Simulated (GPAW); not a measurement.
Records of electronic-structure calculations.

**MgCdTe2 (P-4m2): G0W0 with GPAW, start to end**

It takes space group P-4m2 (No. 115, tetragonal). Conventional cell: a = 4.614 Å, b = 4.614 Å, c = 6.490 Å, α = 90.00°, β = 90.00°, γ = 90.00°. Nearest to Mg lie 4 Te at 2.80 Å. Nearest to Cd lie 4 Te at 2.84 Å. Nearest to Te lie 2 Mg at 2.80 Å and 2 Cd at 2.84 Å. Farther neighbours and most contacts between anions are not listed.

```
Mg Cd Te
1.0
     4.61362    0.00000    0.00000
     0.00000    4.61362    0.00000
     0.00000    0.00000    6.49047
Mg Cd Te
1 1 2
Direct
  0.50000 0.50000 0.50000
  0.00000 0.00000 0.00000
  0.00000 0.50000 0.25545
  0.50000 0.00000 0.74455
```

```
method               : DFT, LDA, plane waves, PAW (and 1 further level or step)
program              : GPAW 26.7.0
settings of one run  : cutoff 450 eV, GPAW PAW setups 1.2.1 data release, 2×2×2 k-mesh, nbands 474
cost                 : 3 runs, 77 s in all on 4 MPI ranks of Arm Neoverse V2, shared host (the runs of this entry)
notes                : The cell and positions are those that the Materials Project relaxed with its own functionals (PBE, PBE+U or r2SCAN), kept fixed. Limits: no spin-orbit coupling. Bands and cutoff are finite, so the gap is not at the basis limit. The miss can reach some tenths of an eV and take either sign; the mesh is an error of its own. The 2×2×2 mesh is coarse for this cell, which bears on the long-range parts of exchange and screening.
LDA gap              : 1.22 eV, direct
G0W0 gap on the mesh : 2.28 eV
GW settings          : 2×2×2 mesh, 216 bands, screening to 78 eV, Godby-Needs plasmon pole
known limits         : not at the basis limit; no spin-orbit coupling; coarse k mesh
```

G0W0 moves the gap on the mesh from 1.22 eV to 2.28 eV (+1.05 eV), with Z of 0.78 and 0.80 at the edges. Only 1 of the mesh's irreducible points was corrected, so a valley elsewhere could overtake.

[Paths, hosts, dates, memory and timing lines, banners, echoed tables and standing remarks are left out of the program output.]

[Logs are printed without paths, hosts, clocks, repeated set-up lines and the standing remarks that a program may print on its own settings, such as how far it seeks lower states.]

[Runs of the session that timed out or met a known fault of the program may be left out.]

[Hosts, paths, dates, database ids (printed as entryN), source tags and the programs' standing remarks are cut or masked in the printed files.]
